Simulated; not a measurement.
## Charge state −1 of Sn_N in AlGaN2 (P3m1)

How does the lattice of AlGaN2 (P3m1) respond to Sn_N at charge −1, and which states lie at the filling edge? The model is a cell of 32 host atoms with 1 N taken out and 1 Sn put in.

Program: an electronic-structure code. Level of theory: plane-wave PAW DFT, PBEsol; relaxation and single points of a defect supercell at fixed charge in a uniform background. Results are calculated unless marked as measured.

### 1. Starting point

The cell holds 32 atoms: 8 Al, 8 Ga, 15 N and 1 Sn. Its edges and angles: a = 6.293 Å, b = 6.293 Å, c = 10.193 Å, α = 90.0°, β = 90.0°, γ = 120.0°. It derives from AlGaN2 (space group P3m1). Nearest the centre at fractional (0.500, 0.500, 0.314): Sn28 at 0.00 Å, Al25 at 1.90 Å, Ga10 at 1.93 Å, Ga26 at 1.93 Å, Ga2 at 1.93 Å, N15 at 3.07 Å, N31 at 3.07 Å, N7 at 3.07 Å. The cell carries charge −1.

Coordinates:

```xyz
32
Lattice="6.2932 0.0000 0.0000 -3.1466 5.4501 0.0000 0.0000 0.0000 10.1928" Properties=species:S:1:pos:R:3 pbc="T T T"
Al    0.0000    0.0000    5.0940
Ga    1.5733    0.9083    2.5340
N     1.5733    0.9083    0.5735
N     0.0000    0.0000    3.1961
Al    0.0000    0.0000   10.1904
Ga    1.5733    0.9083    7.6304
N     1.5733    0.9083    5.6699
N     0.0000    0.0000    8.2925
Al   -1.5733    2.7250    5.0940
Ga    0.0000    3.6334    2.5340
N     0.0000    3.6334    0.5735
N    -1.5733    2.7250    3.1961
Al   -1.5733    2.7250   10.1904
Ga    0.0000    3.6334    7.6304
N     0.0000    3.6334    5.6699
N    -1.5733    2.7250    8.2925
Al    3.1466    0.0000    5.0940
Ga    4.7199    0.9083    2.5340
N     4.7199    0.9083    0.5735
N     3.1466    0.0000    3.1961
Al    3.1466    0.0000   10.1904
Ga    4.7199    0.9083    7.6304
N     4.7199    0.9083    5.6699
N     3.1466    0.0000    8.2925
Al    1.5733    2.7250    5.0940
Ga    3.1466    3.6334    2.5340
N     3.1466    3.6334    0.5735
Sn    1.5733    2.7250    3.1961
Al    1.5733    2.7250   10.1904
Ga    3.1466    3.6334    7.6304
N     3.1466    3.6334    5.6699
N     1.5733    2.7250    8.2925
```

The host's dielectric constants go in as inputs: (5.11, 5.11, 5.28) for the electrons alone, (9.10, 9.10, 10.27) with the ions, computed on the host (DFPT, PBEsol).

The cell's shortest repeat is 6.3 Å.

### 2. Relaxation, PBEsol

The atoms start from small random displacements, which break the site symmetry. Forces are taken on a 2×2×2 shifted mesh. The cell holds 1 electron more than the neutral one, with a uniform background that keeps it neutral on the whole.

File qm1.relax/input.yaml:

```yaml
crystal:
  lattice:
    - [3.14660603, 0.0, 0.0]
    - [-1.57330301, 2.72504075, 0.0]
    - [0.0, 0.0, 5.09640769]
  atoms:
    - { symbol: Al, position: [0.0, 0.0, 0.99952637] }
    - { symbol: Ga, position: [0.66666667, 0.33333333, 0.49720556] }
    - { symbol: "N", position: [0.66666667, 0.33333333, 0.11253639] }
    - { symbol: "N", position: [0.0, 0.0, 0.62713169] }
  supercell: [2, 2, 2]
  defects: [{ substitution: { at: 27, symbol: Sn } }]
total_charge: -1
basis:
  ecutwfc: 420
  xc_grid: 2
hamiltonian:
  xc: pbesol
  pseudopotentials: { kind: paw, paw: { folder: soft_1 }, xc_functional: pbe }
kpoints:
  mp_grid: { grid: [2, 2, 2], shift: [0.5, 0.5, 0.5] }
scf:
  occupations: { method: fixed }
  max_iter: 100
output:
  forces: true
  charged_corrections: { epsilon: [5.11, 5.11, 5.28], static_epsilon: [9.1, 9.1, 10.27] }
relax:
  f_tol: 0.01
  max_steps: 80
  random_displacement: { seed: 7561 }
checkpoint:
  write: "../qm1.relax.run"
  compress: false
  write_wavefunctions: true
  write_every: 100000
```

On the command line:

```console
$ dft run input.yaml --threads 4 --pin off --max-ram 15073MiB --backend cpu --events-out ev --progress --plain --runs-dir out
```

Numbers of over 12 decimals in the logs are rounded to 6 here.

The log of the run:

```text
[... repeated set-up lines and file paths are left out, and long positions are rounded to six places ...]
Engine: dft, x86_64-unknown-linux-gnu
Pseudopotentials: kind: paw
Pseudopotential: Al, paw, valence charge 3, recommended cutoff 420 eV (normal), soft_1/Al.paw
Pseudopotential: Ga, paw, valence charge 13, recommended cutoff 420 eV (normal), soft_1/Ga.paw
Pseudopotential: N, paw, valence charge 5, recommended cutoff 420 eV (normal), soft_1/N.paw
Pseudopotential: Sn, paw, valence charge 14, recommended cutoff 420 eV (normal), soft_1/Sn.paw
Functional definition: PBEsol
  exchange = pbesol_x
  correlation = pbesol_c
Crystal: 32 atoms, lattice volume = 349.598 Å³
Basis set: ecut = 420 eV, 6779 PW (Γ), exchange–correlation on 90×90×144 points (8 copies of the dense FFT grid, shifted against one another)
Bands: 141, of which v1, the nominal top of the filled ones, is band 109 counted from 1 (108 counted from 0)
Symmetry: 1 space group operations
k-points: 4 of 8 (time reversal used)
Non-local potential: Al, projectors of the file, l = 0: 2, l = 1: 2, l = 2: 1
Non-local potential: Ga, projectors of the file, l = 0: 2, l = 1: 2, l = 2: 3, l = 3: 1
Non-local potential: N, projectors of the file, l = 0: 2, l = 1: 2, l = 2: 1
Non-local potential: Sn, projectors of the file, l = 0: 2, l = 1: 2, l = 2: 2, l = 3: 1
PAW form: soft (Blöchl's): semilocal exchange-correlation on the pseudo side does not see the compensation charge
PAW frozen core: Al, regenerated for the run's functional, and the local potential with it (the file was generated under x = pbe(κ = 0.804, μ = 0.219515), c = pbe(β = 0.066725))
PAW frozen core: Ga, regenerated for the run's functional, and the local potential with it (the file was generated under x = pbe(κ = 0.804, μ = 0.219515), c = pbe(β = 0.066725))
PAW frozen core: N, regenerated for the run's functional, and the local potential with it (the file was generated under x = pbe(κ = 0.804, μ = 0.219515), c = pbe(β = 0.066725))
PAW frozen core: Sn, regenerated for the run's functional, and the local potential with it (the file was generated under x = pbe(κ = 0.804, μ = 0.219515), c = pbe(β = 0.066725))
PAW one-centre angular grid: Al, 110 points (default); XC on 64 Gauss nodes
PAW one-centre angular grid: Ga, 590 points (default); XC on 64 Gauss nodes
PAW one-centre angular grid: N, 110 points (default); XC on 64 Gauss nodes
PAW one-centre angular grid: Sn, 590 points (default); XC on 64 Gauss nodes
Initial density: superposition of atomic densities (chi_scale 0.1, normalization cell, long waves kept (reshape's long-wave potential 0.73 eV rms))
Initial wavefunctions: pseudopotential atomic-orbital guess
Functional: x = pbesol(κ = 0.804, μ = 0.123457), c = pbesol(β = 0.046)
SCF iter   1: F=—  HF=-45785.546855 eV  |F-HF|=—  |Δ(HF+E_count)|=         —  Δρ=1.03e-1  dr2=4.79e1  ethr=3.10e-3  ⟨swp⟩=5.0  Hψ=1894  notcnv=0  defer=113
preconditioner: auto → Resta (q_TF=auto, 2.522 Å⁻¹)  ε∞=4.1  [insulator: Δε(μ)=3.925 eV  Ē_g=16.722 eV  n_scr=98 (ndim 8)  ℏωp=29.3 eV  f_vac=0.000  ε∞_Penn≈4.1]
SCF iter   2: F=—  HF=-45773.185107 eV  |F-HF|=—  |Δ(HF+E_count)|=    1.24e1  Δρ=4.47e-2  dr2=7.89e0  ethr=3.10e-3  ⟨swp⟩=3.2  Hψ=1057  notcnv=0  defer=112
SCF iter   3: F=—  HF=-45771.134272 eV  |F-HF|=—  |Δ(HF+E_count)|=    2.05e0  Δρ=1.68e-2  dr2=1.19e0  ethr=3.10e-3  ⟨swp⟩=3.2  Hψ=1308  notcnv=0  defer=109
SCF iter   4: F=—  HF=-45770.809628 eV  |F-HF|=—  |Δ(HF+E_count)|=   3.25e-1  Δρ=3.82e-3  dr2=5.30e-2  ethr=5.45e-4  ⟨swp⟩=3.8  Hψ=1042  notcnv=0  defer=117
SCF iter   5: F=—  HF=-45770.807786 eV  |F-HF|=—  |Δ(HF+E_count)|=   1.84e-3  Δρ=2.42e-3  dr2=1.30e-2  ethr=2.43e-5  ⟨swp⟩=3.0  Hψ=899  notcnv=0  defer=120
SCF iter   6: F=—  HF=-45770.802492 eV  |F-HF|=—  |Δ(HF+E_count)|=   5.29e-3  Δρ=4.88e-4  dr2=9.77e-4  ethr=5.95e-6  ⟨swp⟩=2.0  Hψ=889  notcnv=0  defer=120
SCF iter   7: F=—  HF=-45770.802501 eV  |F-HF|=—  |Δ(HF+E_count)|=   8.54e-6  Δρ=2.15e-4  dr2=1.42e-4  ethr=4.48e-7  ⟨swp⟩=2.0  Hψ=1000  notcnv=0  defer=120
SCF iter   8: F=—  HF=-45770.802499 eV  |F-HF|=—  |Δ(HF+E_count)|=   1.72e-6  Δρ=8.46e-5  dr2=1.98e-5  ethr=6.53e-8  ⟨swp⟩=2.0  Hψ=903  notcnv=0  defer=120
SCF iter   9: F=-45770.802498 eV  HF=-45770.802499 eV  |F-HF|=3.54e-7  |Δ(HF+E_count)|=   3.97e-7  Δρ=2.74e-5  dr2=2.37e-6  ethr=1.15e-9  ⟨swp⟩=3.0  Hψ=1911  notcnv=0
SCF 1 converged in 9 iterations: F = -45770.802498 eV  dr2 = 2.37e-6
  greatest PAW one-centre occupation: 0.997 electrons in one spin orbital (limit 2), on the Ga atom at site 1 (counted from 0), in its partial waves of l = 2
relax step   1: F+E_penalty+E_count = -45770.80249838 eV  Δ(F+E_penalty+E_count) = +0.000e0 eV  max|allowed force component| = 1.351e1 eV/Å  Δτ_max = 0.0000 Å  (9 SCF iters, dr2 threshold 2.50e-6 eV, accepted)
[... the SCF cycles and remarks between the steps are left out from here to the last step ...]
relax step   2: F+E_penalty+E_count = -45777.25356624 eV  Δ(F+E_penalty+E_count) = -6.451e0 eV  max|allowed force component| = 4.591e0 eV/Å  Δτ_max = 0.1948 Å  (7 SCF iters, dr2 threshold 1.00e-4 eV, accepted)
relax step   3: F+E_penalty+E_count = -45779.57900958 eV  Δ(F+E_penalty+E_count) = -2.325e0 eV  max|allowed force component| = 2.024e0 eV/Å  Δτ_max = 0.2000 Å  (7 SCF iters, dr2 threshold 1.00e-4 eV, accepted)
relax step   4: F+E_penalty+E_count = -45779.95258124 eV  Δ(F+E_penalty+E_count) = -3.736e-1 eV  max|allowed force component| = 1.033e0 eV/Å  Δτ_max = 0.2000 Å  (6 SCF iters, dr2 threshold 1.00e-4 eV, accepted)
relax step   5: F+E_penalty+E_count = -45779.98563298 eV  Δ(F+E_penalty+E_count) = -3.305e-2 eV  max|allowed force component| = 4.144e-1 eV/Å  Δτ_max = 0.0601 Å  (5 SCF iters, dr2 threshold 1.00e-4 eV, accepted)
relax step   6: F+E_penalty+E_count = -45779.98978391 eV  Δ(F+E_penalty+E_count) = -4.151e-3 eV  max|allowed force component| = 1.326e-1 eV/Å  Δτ_max = 0.0294 Å  (4 SCF iters, dr2 threshold 2.76e-5 eV, accepted)
relax step   7: F+E_penalty+E_count = -45779.99185757 eV  Δ(F+E_penalty+E_count) = -2.074e-3 eV  max|allowed force component| = 3.479e-2 eV/Å  Δτ_max = 0.0081 Å  (5 SCF iters, dr2 threshold 1.80e-6 eV, accepted)
SCF iter   1: F=—  HF=-45779.991860 eV  |F-HF|=—  |Δ(HF+E_count)|=         —  Δρ=2.07e-4  dr2=1.02e-4  ethr=3.73e-7  ⟨swp⟩=4.0  Hψ=1196  notcnv=0  defer=120
SCF iter   2: F=—  HF=-45779.991836 eV  |F-HF|=—  |Δ(HF+E_count)|=   2.38e-5  Δρ=9.76e-5  dr2=1.58e-5  ethr=4.67e-8  ⟨swp⟩=2.0  Hψ=778  notcnv=0  defer=109
SCF iter   3: F=—  HF=-45779.991984 eV  |F-HF|=—  |Δ(HF+E_count)|=   1.48e-4  Δρ=2.94e-5  dr2=2.19e-6  ethr=7.25e-9  ⟨swp⟩=2.2  Hψ=813  notcnv=0  defer=105
SCF iter   4: F=—  HF=-45779.991984 eV  |F-HF|=—  |Δ(HF+E_count)|=   2.14e-7  Δρ=7.68e-6  dr2=2.97e-7  ethr=1.01e-9  ⟨swp⟩=2.0  Hψ=863  notcnv=0  defer=105
SCF iter   5: F=-45779.991984 eV  HF=-45779.991984 eV  |F-HF|=3.25e-8  |Δ(HF+E_count)|=   2.83e-8  Δρ=3.10e-6  dr2=3.42e-8  ethr=4.59e-11  ⟨swp⟩=4.0  Hψ=1648  notcnv=0
SCF 8 converged in 5 iterations: F = -45779.991984 eV  dr2 = 3.42e-8
relax step   8: F+E_penalty+E_count = -45779.99198374 eV  Δ(F+E_penalty+E_count) = -1.262e-4 eV  max|allowed force component| = 8.804e-3 eV/Å  Δτ_max = 0.0017 Å  (5 SCF iters, accepted)
NSCF: frozen V_eff on 4 k-points
the band table was solved once a step of the walk had ended and its energy, with any forces and stress, was formed, with the checks that follow a solve (2805 applications of the Hamiltonian). They found nothing against the state; [...]
SCF converged after 5 iterations
Free energy (F): -45779.991984 eV
Harris-Foulkes:  -45779.991984 eV  (|F-HF|=3.25e-8)
Internal energy: -45779.991984 eV  (E = F + TS)
E sigma→0 (E₀):  -45779.991984 eV
Fermi energy:    12.327212 eV
--- Per-component energies (eV) ---
  E_band       = 77.300741
  E_kinetic    = 3263.966503
  E_local      = -16806.923241  (includes V_loc(G=0)·N_el)
  E_nonlocal   = 43.379170
  E_hartree    = 9742.520560
  E_xc         = -1846.948685
  E_vxc        = -1937.104607  (∫ρ·V_xc dr)
  E_paw        = -25450.642100  (= ΣΔE_a)
  E_vpaw       = -3971.070207  (= ΣTr[D̂ρ^β])
  E_aug_tail   = 0.011796  (compensation charges beyond the density's cutoff)
  E_ewald      = -14733.119252
  E_core_change = 7.763267  (= ΣΔE_core)
  E_smearing   = -0.000000  (= −TS)
  E_closure    = -0.000000  (closes the sum)
  E_deformation_potential = -18.576975  (in the stress; not in F)
  Σ components = -45779.991984   (vs F -45779.991984, Δ=0.00e0)
--- Forces (eV/Å), atoms counted from 1 ---
  atom   1  Al    -0.00279186     0.00188911     0.00052132
  atom   2  Ga     0.00195775    -0.00359399     0.00232053
  atom   3  N      0.00037019     0.00233731     0.00075752
  atom   4  N      0.00478978    -0.00102325    -0.00880566
  atom   5  Al     0.00033896    -0.00031141    -0.00003625
  atom   6  Ga    -0.00057835    -0.00639212    -0.00152675
  atom   7  N      0.00112876     0.00141543    -0.00046281
  atom   8  N      0.00217145    -0.00084251     0.00494955
  atom   9  Al     0.00028193    -0.00306027     0.00020807
  atom  10  Ga    -0.00475956     0.00097030     0.00043921
  atom  11  N      0.00283386    -0.00157696    -0.00034083
  atom  12  N     -0.00031370     0.00237710    -0.00422157
  atom  13  Al    -0.00088407    -0.00046681    -0.00038758
  atom  14  Ga    -0.00643106     0.00326447    -0.00054448
  atom  15  N      0.00123428    -0.00095994     0.00003626
  atom  16  N     -0.00013799     0.00143407     0.00607452
  atom  17  Al     0.00107440     0.00245909    -0.00079932
  atom  18  Ga    -0.00030114     0.00109667     0.00284975
  atom  19  N     -0.00132859     0.00063758    -0.00364607
  atom  20  N     -0.00429370    -0.00184438    -0.00355060
  atom  21  Al    -0.00052211     0.00069092    -0.00145513
  atom  22  Ga    -0.00046884    -0.00005413    -0.00224986
  atom  23  N      0.00047449    -0.00067609     0.00329689
  atom  24  N     -0.00044071    -0.00029035     0.00601194
  atom  25  Al    -0.00120559    -0.00218352     0.00607715
  atom  26  Ga     0.00351786     0.00303391     0.00134223
  atom  27  N     -0.00238803    -0.00270714     0.00125463
  atom  28  Sn     0.00143027     0.00093727    -0.00377367
  atom  29  Al     0.00005382     0.00065653    -0.00168185
  atom  30  Ga     0.00509587     0.00279557    -0.00064439
  atom  31  N     -0.00066604    -0.00028351     0.00036261
  atom  32  N      0.00075876     0.00026938    -0.00243944
  max |Σ_I F_I| component: 6.41e-5 eV/Å
--- Charged-cell corrections in eV (Makov–Payne, q = -1.000 e, ε = [9.100, 9.100, 10.270]) ---
  F (periodic)     = -45779.991984  (uncorrected; the corrections below are reported, never added to it)
  E_corr1          = +0.280436  (monopole, q²α_M/2ε̄L, of the cell on which ε is isotropic)
  F Makov-Payne    = -45779.711548  (F + E_corr1; no measured alignment; for a localised charge, not one spread in a band: unchecked)
  no potential alignment in this run, which stands beside a crystal: run the host's input off dft write-host-input, and read the two finished runs by dft place-levels (neither reads a slab, a wire or a sheet, whose cell leaves a vacuum)
--- Band table (eV) ---
  k-point 0: bands = ["-8.6847", "-8.6770", "-8.6172", "-8.4906", [... 133 left out ...] "18.1130", "18.3182", "18.4897", "18.6731"]
  k-point 1: bands = ["-8.6847", "-8.6770", "-8.6172", "-8.4906", [... 133 left out ...] "18.1120", "18.3174", "18.4892", "18.6726"]
  [... further k-points left out ...]
--- Relaxed structure (8 steps of the walk, 8 accepted, 0 SCFs on fresh bases) ---
  F+E_penalty+E_count = -45779.99198374 eV   max|allowed force component| = 8.804e-3 eV/Å
  atoms:
    - { symbol: Al, position: [0.003374, -0.001810, 0.496445] }
    - { symbol: Ga, position: [0.317143, 0.136570, 0.227980] }
    - { symbol: N, position: [0.328497, 0.158467, 0.036989] }
    - { symbol: N, position: [0.002036, -0.001482, 0.309614] }
    - { symbol: Al, position: [-0.003858, 0.005333, 0.993920] }
    - { symbol: Ga, position: [0.326865, 0.154075, 0.758793] }
    - { symbol: N, position: [0.325505, 0.152147, 0.572536] }
    - { symbol: N, position: [-0.006148, 0.007681, 0.813255] }
    - { symbol: Al, position: [0.003456, 0.507433, 0.496178] }
    - { symbol: Ga, position: [0.319418, 0.682344, 0.227850] }
    - { symbol: N, position: [0.328775, 0.672808, 0.036901] }
    - { symbol: N, position: [0.003369, 0.506484, 0.309412] }
    - { symbol: Al, position: [-0.003726, 0.493412, 0.994152] }
    - { symbol: Ga, position: [0.326893, 0.674720, 0.758991] }
    - { symbol: N, position: [0.325330, 0.676339, 0.572812] }
    - { symbol: N, position: [-0.006004, 0.488338, 0.813406] }
    - { symbol: Al, position: [0.494186, -0.001807, 0.496217] }
    - { symbol: Ga, position: [0.833277, 0.168264, 0.252709] }
    - { symbol: N, position: [0.833464, 0.168111, 0.057911] }
    - { symbol: N, position: [0.495121, -0.001750, 0.309452] }
    - { symbol: Al, position: [0.508180, 0.005303, 0.994151] }
    - { symbol: Ga, position: [0.833698, 0.167905, 0.737125] }
    - { symbol: N, position: [0.833522, 0.168108, 0.547844] }
    - { symbol: N, position: [0.513262, 0.007614, 0.813412] }
    - { symbol: Al, position: [0.500055, 0.501653, 0.564906] }
    - { symbol: Ga, position: [0.864002, 0.683458, 0.228013] }
    - { symbol: N, position: [0.843002, 0.672992, 0.036984] }
    - { symbol: Sn, position: [0.500461, 0.499980, 0.337808] }
    - { symbol: Al, position: [0.500284, 0.501208, 1.002122] }
    - { symbol: Ga, position: [0.847493, 0.674690, 0.758776] }
    - { symbol: N, position: [0.849451, 0.676074, 0.572503] }
    - { symbol: N, position: [0.500446, 0.501102, 0.807411] }
```

The job ended after 31 s (4 threads of Intel Xeon Platinum 8375C at 2.90GHz (Ice Lake), shared host; peak memory 1.4 GiB; 1.9 min of CPU time).

Step by step:

```
step  energy less that of the first step (eV)  largest force component (eV/Å)
   1                                   0.0000                         13.5130
   2                                  -6.4511                          4.5910
   3                                  -8.7765                          2.0244
   4                                  -9.1501                          1.0327
   5                                  -9.1831                          0.4144
   6                                  -9.1873                          0.1326
   7                                  -9.1894                          0.0348
   8                                  -9.1895                          0.0088
```

The atoms that moved most (Å, from the sites as typed, ahead of the random displacement, the mean shift of all atoms taken out):

```
atom      dx      dy      dz  length
Al25  -0.002   0.002   0.667   0.667
 Ga2  -0.005  -0.171  -0.207   0.269
Ga26   0.143   0.085  -0.207   0.265
Ga10  -0.135   0.079  -0.209   0.260
Sn28   0.005  -0.007   0.250   0.250
 N11  -0.046   0.027  -0.195   0.202
 N27   0.043   0.028  -0.194   0.200
  N3  -0.002  -0.051  -0.194   0.200
```

Final coordinates:

```xyz
32
Lattice="6.2932 0.0000 0.0000 -3.1466 5.4501 0.0000 0.0000 0.0000 10.1928" Properties=species:S:1:pos:R:3 pbc="T T T"
Al    0.0269   -0.0099    5.0602
Ga    1.5661    0.7443    2.3238
N     1.5687    0.8637    0.3770
N     0.0175   -0.0081    3.1558
Al   -0.0411    0.0291   10.1308
Ga    1.5722    0.8397    7.7342
N     1.5697    0.8292    5.8358
N    -0.0629    0.0419    8.2894
Al   -1.5749    2.7656    5.0575
Ga   -0.1369    3.7188    2.3224
N    -0.0480    3.6669    0.3761
N    -1.5725    2.7604    3.1538
Al   -1.5760    2.6891   10.1332
Ga   -0.0659    3.6773    7.7363
N    -0.0808    3.6861    5.8386
N    -1.5744    2.6615    8.2909
Al    3.1157   -0.0098    5.0578
Ga    4.7145    0.9170    2.5758
N     4.7162    0.9162    0.5903
N     3.1214   -0.0095    3.1542
Al    3.1814    0.0289   10.1332
Ga    4.7183    0.9151    7.5134
N     4.7166    0.9162    5.5841
N     3.2061    0.0415    8.2910
Al    1.5685    2.7340    5.7580
Ga    3.2868    3.7249    2.3241
N     3.1875    3.6679    0.3770
Sn    1.5763    2.7249    3.4432
Al    1.5713    2.7316   10.2144
Ga    3.2105    3.6771    7.7341
N     3.2184    3.6847    5.8354
N     1.5726    2.7310    8.2298
```

The largest force component ends at 0.0088 eV/Å, within the tolerance of 0.01 eV/Å. The energy fell by 9.19 eV, counted from the randomly displaced start.

Neighbours of Sn28 at the end:

```
atom  distance (Å)
 Ga2         2.275
Ga26         2.276
Ga10         2.276
Al25         2.315
  N7         3.053
 N31         3.056
 N15         3.067
 N20         3.154
 N12         3.158
  N4         3.159
```

(Continued in part 2 of 3.)

[Logs are printed without paths, hosts, clocks, repeated set-up lines and the standing remarks that a program may print on its own settings, such as how far it seeks lower states.]

[Hosts, paths, dates, database ids (printed as entryN), source tags and the programs' standing remarks are cut or masked in the printed files.]

[A defect's name tells the site on which it was built; relaxed atoms can leave that site.]

[For some hosts the program warned that the k-mesh of the response run may be too coarse for force constants and the static dielectric constant; such warnings are not shown here.]
